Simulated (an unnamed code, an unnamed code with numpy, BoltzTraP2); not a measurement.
# Calculated records

```xyz
2
Lattice="4.121 0.000 0.000 0.000 4.121 0.000 0.000 0.000 4.121" Properties=species:S:1:pos:R:3 pbc="T T T" subject="What limits the mobility in KI" method="DFT LDA, scalar-relativistic, plane waves, PAW" program="unnamed code and the unnamed code with numpy post-processing" settings_of_one_run="cutoff 420 eV, 6×6×6 k-mesh, fixed occupations" cost="3 runs, 26 s in all on 2 threads of Arm Neoverse V2, shared host (the runs of this entry)" notes="The continuum model cannot tell whether a carrier traps itself on a few atoms, as holes do in many halides and oxides. Two models stand side by side: the polaron model dresses the carrier and counts polar modes alone, while the relaxation-time model keeps the bare mass and adds acoustic and impurity scattering, so their mobilities need not agree. Hellwarth’s formula also reads low where kT is well under the phonon energy, by about 3kT/2ħω. These are closed-form models on parabolic, isotropic bands, good for trends. They leave out intervalley, optical deformation and piezoelectric scattering, so where polar coupling is weak the mobilities can be several times too high, for holes up to ten times. The order of the valleys is fragile: by their volume potentials in LDA the M valley drops below the Γ valley at a volume change of about -4.6 %. Semilocal functionals usually give gaps that are too small, and light masses that are too light along with them. Spin–orbit coupling is left out, which can shift and split bands of the heavier elements." electron_polaron="α = 2.3, binding 39.3 meV, Hellwarth mobility (polar modes) 48.9 cm²/Vs at 300 K" hole_polaron="α = 4.64, binding 82.8 meV, Hellwarth mobility (polar modes) 6.08 cm²/Vs at 300 K" electron_mobility_model_300_k_1e17_cm_minus3="68.6 cm²/Vs" electron_hydrogenic_level="53.7 meV, effective-mass donor or acceptor, conductivity mass and static constant" electron_bohr_radius="16.5 Å"
K     0.000    0.000    0.000
I     2.061    2.061    2.061
```

[Launcher and loader lines and one remark on files are left out of these logs.]

[Logs are printed without paths, hosts, clocks, repeated set-up lines and the standing remarks that a program may print on its own settings, such as how far it seeks lower states.]

[Hosts, paths, dates, database ids (printed as entryN), source tags and the programs' standing remarks are cut or masked in the printed files.]
